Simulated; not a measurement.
# Quasi-harmonic thermodynamics of Mg3Sb2 (P-3m1), part 2 of 3

How much does Mg3Sb2 expand with temperature?

DFT PBE, scalar-relativistic, plane waves, PAW; PAW set soft_1 (the session's first sound run).

So far. Step 2 (A first coarse run): The start is under 0.90 GPa at this level and looks like an insulator or semiconductor on this mesh. Step 4 (Tight relaxation): The residual pressure is -9.1e-4 GPa, small enough for phonons.

The database entry behind the starting cell differs from later determinations by our own check (about 0.5 % long), so it need not match the best structure at ambient conditions.

## (5) A new level, relaxed again

The functional, the potentials or the cutoff change, so the crystal is relaxed again at the new setting.

This step: DFT PBE+D3(BJ), scalar-relativistic, plane waves, PAW; PAW set soft_1.

Input file input.yaml:

```yaml
crystal:
  lattice:
    - [4.5955676688, 0.0, 0.0]
    - [-2.2977838344, 3.979878346, 0.0]
    - [0.0, 0.0, 7.2732834115]
  atoms:
    - { symbol: Mg, position: [0.3333333333, 0.6666666667, 0.6321870513] }
    - { symbol: Mg, position: [0.6666666667, 0.3333333333, 0.3678129487] }
    - { symbol: Mg, position: [0.0, 0.0, 0.0] }
    - { symbol: Sb, position: [0.3333333333, 0.6666666667, 0.2257407506] }
    - { symbol: Sb, position: [0.6666666667, 0.3333333333, 0.7742592494] }
kpoints:
  mp_grid: { grid: [10, 10, 6] }
hamiltonian:
  xc: pbe
  dispersion: d3bj
  pseudopotentials: { kind: paw, paw: { folder: soft_1 } }
scf:
  occupations: { method: gaussian, width: 0.01 }
  lower_state_search: "off"
output:
  forces: true
  stress: true
  eigenvalues: true
relax:
  adjacent_minimum: "off"
  f_tol: 0.001
  max_steps: 60
  cell: { stress_tol: 0.01 }
```

Run with:

```
> dft run input.yaml --threads 8 --pin off --max-ram 16384MiB --backend cpu --events-out ev --progress --plain --runs-dir out
```

Numbers of over 12 decimals in the logs are rounded to 6 here.

What it wrote:

```text
[...]
Crystal: 5 atoms, lattice volume = 133.027 Å³
Basis set: ecut = 420 eV, 2647 PW (Γ), exchange–correlation on 64×64×100 points (8 copies of the dense FFT grid, shifted against one another)
Bands: 36, of which v1, the nominal top of the filled ones, is band 30 counted from 1 (29 counted from 0)
Symmetry: 12 space group operations
[...]
k-points: 72 of 600
[...]
SCF iter   1: F=—  HF=-18744.276400 eV  |F-HF|=—  |Δ(HF+E_count)|=         —  Δρ=2.86e-2  dr2=1.27e0  ethr=3.10e-3  ⟨swp⟩=8.1  Hψ=12287  notcnv=0
[...]
SCF iter   9: F=-18744.159836 eV  HF=-18744.159836 eV  |F-HF|=1.19e-9  |Δ(HF+E_count)|=   8.42e-8  Δρ=1.67e-6  dr2=4.19e-9  ethr=1.67e-10  ⟨swp⟩=11.7  Hψ=12372  notcnv=0
SCF 1 converged in 9 iterations: F = -18744.159836 eV  dr2 = 4.19e-9
[...]
relax step   1: F+E_penalty+E_count = -18744.15983642 eV  Δ(F+E_penalty+E_count) = +0.000e0 eV  max|allowed force component| = 2.377e-3 eV/Å  Δτ_max = 0.0000 Å  P = -2.178 GPa  Ω = 133.027 Å³  (9 SCF iters, dr2 threshold 1.00e-7 eV, accepted)
Crystal: 5 atoms, lattice volume = 124.932 Å³
Basis set: ecut = 420 eV, 2429 PW (Γ), exchange–correlation on 64×64×100 points (8 copies of the dense FFT grid, shifted against one another)
[...]
SCF iter   7: F=-18744.205388 eV  HF=-18744.205388 eV  |F-HF|=9.52e-8  |Δ(HF+E_count)|=   3.03e-7  Δρ=6.32e-6  dr2=7.18e-8  ethr=8.33e-10  ⟨swp⟩=6.0  Hψ=10503  notcnv=0
SCF 2 converged in 7 iterations: F = -18744.205388 eV  dr2 = 7.18e-8
relax step   2: F+E_penalty+E_count = -18744.20538770 eV  Δ(F+E_penalty+E_count) = -4.555e-2 eV  max|allowed force component| = 1.914e-3 eV/Å  Δτ_max = 0.0227 Å  P = +0.541 GPa  Ω = 124.932 Å³  energy of the carried Pulay correction = +4.695e-4 eV  (7 SCF iters, dr2 threshold 5.00e-7 eV, accepted)
Crystal: 5 atoms, lattice volume = 126.467 Å³
Basis set: ecut = 420 eV, 2453 PW (Γ), exchange–correlation on 64×64×100 points (8 copies of the dense FFT grid, shifted against one another)
[...]
SCF iter   5: F=-18744.207648 eV  HF=-18744.207648 eV  |F-HF|=5.67e-8  |Δ(HF+E_count)|=   2.77e-7  Δρ=5.42e-6  dr2=5.23e-8  ethr=8.33e-10  ⟨swp⟩=6.4  Hψ=10682  notcnv=0
SCF 3 converged in 5 iterations: F = -18744.207648 eV  dr2 = 5.23e-8
relax step   3: F+E_penalty+E_count = -18744.20764758 eV  Δ(F+E_penalty+E_count) = -2.260e-3 eV  max|allowed force component| = 1.218e-3 eV/Å  Δτ_max = 0.0047 Å  P = -0.045 GPa  Ω = 126.467 Å³  energy of the carried Pulay correction = +3.782e-4 eV  (5 SCF iters, dr2 threshold 5.00e-7 eV, accepted)
[...]
relax step   4: F+E_penalty+E_count = -18744.20767262 eV  Δ(F+E_penalty+E_count) = -2.504e-5 eV  max|allowed force component| = 7.649e-4 eV/Å  Δτ_max = 0.0006 Å  P = -0.001 GPa  Ω = 126.346 Å³  energy of the carried Pulay correction = +3.854e-4 eV  (4 SCF iters, dr2 threshold 5.13e-9 eV, accepted)
Basis set: ecut = 420 eV, 2453 PW (Γ), exchange–correlation on 64×64×96 points (8 copies of the dense FFT grid, shifted against one another)
[...]
SCF iter   7: F=-18744.207264 eV  HF=-18744.207264 eV  |F-HF|=7.28e-12  |Δ(HF+E_count)|=    0.00e0  Δρ=9.93e-9  dr2=2.38e-13  ethr=1.00e-12  ⟨swp⟩=5.0  Hψ=10656  notcnv=0
SCF 5 converged in 7 iterations: F = -18744.207264 eV  dr2 = 2.38e-13
relax step   5: F+E_penalty+E_count = -18744.20726441 eV  Δ(F+E_penalty+E_count) = +4.082e-4 eV  max|allowed force component| = 7.920e-4 eV/Å  Δτ_max = 0.0000 Å  P = -0.000 GPa  Ω = 126.346 Å³  stress off target by 8.40e-4 GPa  SCF on the basis re-selected at this cell (its energy is not comparable with the rows above)  (7 SCF iters)
basis re-selected at this cell: Δ(F+E_penalty+E_count) = +4.082e-4 eV, ΔP = +0.001 GPa vs the last step (what re-selecting the basis moved, of the pressure what is left beyond the Pulay correction that the steps carried, after the strain that the cell walked since its last selection, with what the two solves' SCF thresholds leave and, on support functions, any second-order correction that the steps lacked; it is no measure of the basis error at this ecutwfc). The dense FFT grid was sized anew with the basis: this SCF ran on 32×32×48 points, the steps before it on 32×32×50, so part of this shift can come from that change (see relax.cell in the input reference). [rest of the remark cut]
SCF converged after 7 iterations
Free energy (F): -18744.207264 eV
[...]
Internal energy: -18744.207264 eV  (E = F + TS)
E sigma→0 (E₀):  -18744.207264 eV
Fermi energy:    7.929346 eV
[...]
--- Forces (eV/Å), atoms counted from 1 ---
  atom   1  Mg     0.00000000     0.00000000    -0.00023391
  atom   2  Mg     0.00000000    -0.00000000     0.00023391
  atom   3  Mg     0.00000000     0.00000000     0.00000000
  atom   4  Sb     0.00000000    -0.00000000     0.00079199
  atom   5  Sb    -0.00000000     0.00000000    -0.00079199
  max |Σ_I F_I| component: 2.08e-17 eV/Å
--- Stress (GPa, compression-positive) ---
       -0.000840       0.000000       0.000000
        0.000000      -0.000840      -0.000000
        0.000000      -0.000000       0.000761
  P = ⅓ Tr σ = -0.0003 GPa (-0.003 kbar)
--- Band table (eV; the first three rows and the last of 72) ---
  k-point 0: bands = [... 26 lower, 6.6930, 7.4285, 7.4285, 7.8545, 9.1202, 9.1237, 10.9162, 10.9162, ... 2 higher]
  k-point 1: bands = [... 26 lower, 6.7386, 7.0784, 7.3778, 7.3778, 9.1913, 9.6600, 10.7705, 10.7705, ... 2 higher]
  k-point 2: bands = [... 26 lower, 6.8665, 6.8665, 7.2381, 7.2381, 9.4081, 9.9657, 10.6002, 10.6002, ... 2 higher]
  k-point 71: bands = [... 26 lower, 3.8983, 4.5105, 6.7697, 6.8012, 9.5737, 9.6328, 10.4599, 10.6111, ... 2 higher]
--- Relaxed structure (4 steps of the walk, 4 accepted, 1 SCFs on fresh bases) ---
[...]
cell:  # Å, volume = 126.3457 Å³
    - [4.519487, 0, -1.1746265066680382e-17]
    - [-2.259743, 3.913990, 5.873132533340192e-18]
    - [-1.8590503070273107e-17, 0, 7.142522]
  atoms:
    - { symbol: Mg, position: [0.333333, 0.666667, 0.631450] }
    - { symbol: Mg, position: [0.666667, 0.333333, 0.368550] }
    - { symbol: Mg, position: [0, 0, -1.669543677156578e-19] }
    - { symbol: Sb, position: [0.333333, 0.666667, 0.223180] }
    - { symbol: Sb, position: [0.666667, 0.333333, 0.776820] }
```

Run time: 11 s. Hardware: 8 threads of Arm Neoverse V2, shared host; peak memory 0.69 GiB.

The steps of the relaxation:

```csv
step,energy less that of the first step (eV),largest force component (eV/Å),pressure (GPa),volume (Å³)
1,0.0000,0.0024,-2.18,133.03
2,-0.0456,0.0019,0.54,124.93
3,-0.0478,0.0012,-0.04,126.47
4,-0.0478,0.0008,0.00,126.35
5*,-0.0474,0.0008,0.00,126.35
```

Relaxation steps marked * repeat the geometry before them on a plane-wave basis chosen anew for their cell, so energy and pressure can jump there.

The run keeps the 12 symmetry operations that it works with, so distortions that break them were not tested.

| conventional cell, symmetrised | before | after | change |
| --- | --- | --- | --- |
| a (Å) | 4.596 | 4.519 | -1.7 % |
| b (Å) | 4.596 | 4.519 | -1.7 % |
| c (Å) | 7.273 | 7.143 | -1.8 % |
| volume (Å³/atom) | 26.61 | 25.27 | -5.0 % |

The atoms that moved most (Å, as changes of fractional coordinates times the final cell):

```csv
atom,dx,dy,dz,length
Sb4,0.000,0.000,-0.018,0.018
Sb5,0.000,0.000,0.018,0.018
Mg1,0.000,0.000,-0.005,0.005
Mg2,0.000,0.000,0.005,0.005
```

Final coordinates:

```cif
data_structure
_symmetry_space_group_name_H-M 'P 1'
_symmetry_Int_Tables_number 1
_cell_length_a 4.5195
_cell_length_b 4.5195
_cell_length_c 7.1425
_cell_angle_alpha 90.000
_cell_angle_beta 90.000
_cell_angle_gamma 120.000
_cell_volume 126.35
loop_
_atom_site_label
_atom_site_type_symbol
_atom_site_fract_x
_atom_site_fract_y
_atom_site_fract_z
_atom_site_occupancy
Mg1 Mg 0.33333 0.66667 0.63145 1
Mg2 Mg 0.66667 0.33333 0.36855 1
Mg3 Mg 0.00000 0.00000 0.00000 1
Sb4 Sb 0.33333 0.66667 0.22318 1
Sb5 Sb 0.66667 0.33333 0.77682 1
```

Numbers from this step:

```yaml
pressure: -3.07e-4 GPa
gap_on_the_k_mesh: 0.1509 eV
volume_per_atom: 25.27 Å³/atom
```

The residual pressure is -3.1e-4 GPa, small enough for phonons.

[end of part 2 of 3]

[Logs are printed without paths, hosts, clocks, repeated set-up lines and the standing remarks that a program may print on its own settings, such as how far it seeks lower states.]

[Hosts, paths, dates, database ids (printed as entryN), source tags and the programs' standing remarks are cut or masked in the printed files.]

[A step with changed settings may run another functional than the one named; its input shows which.]
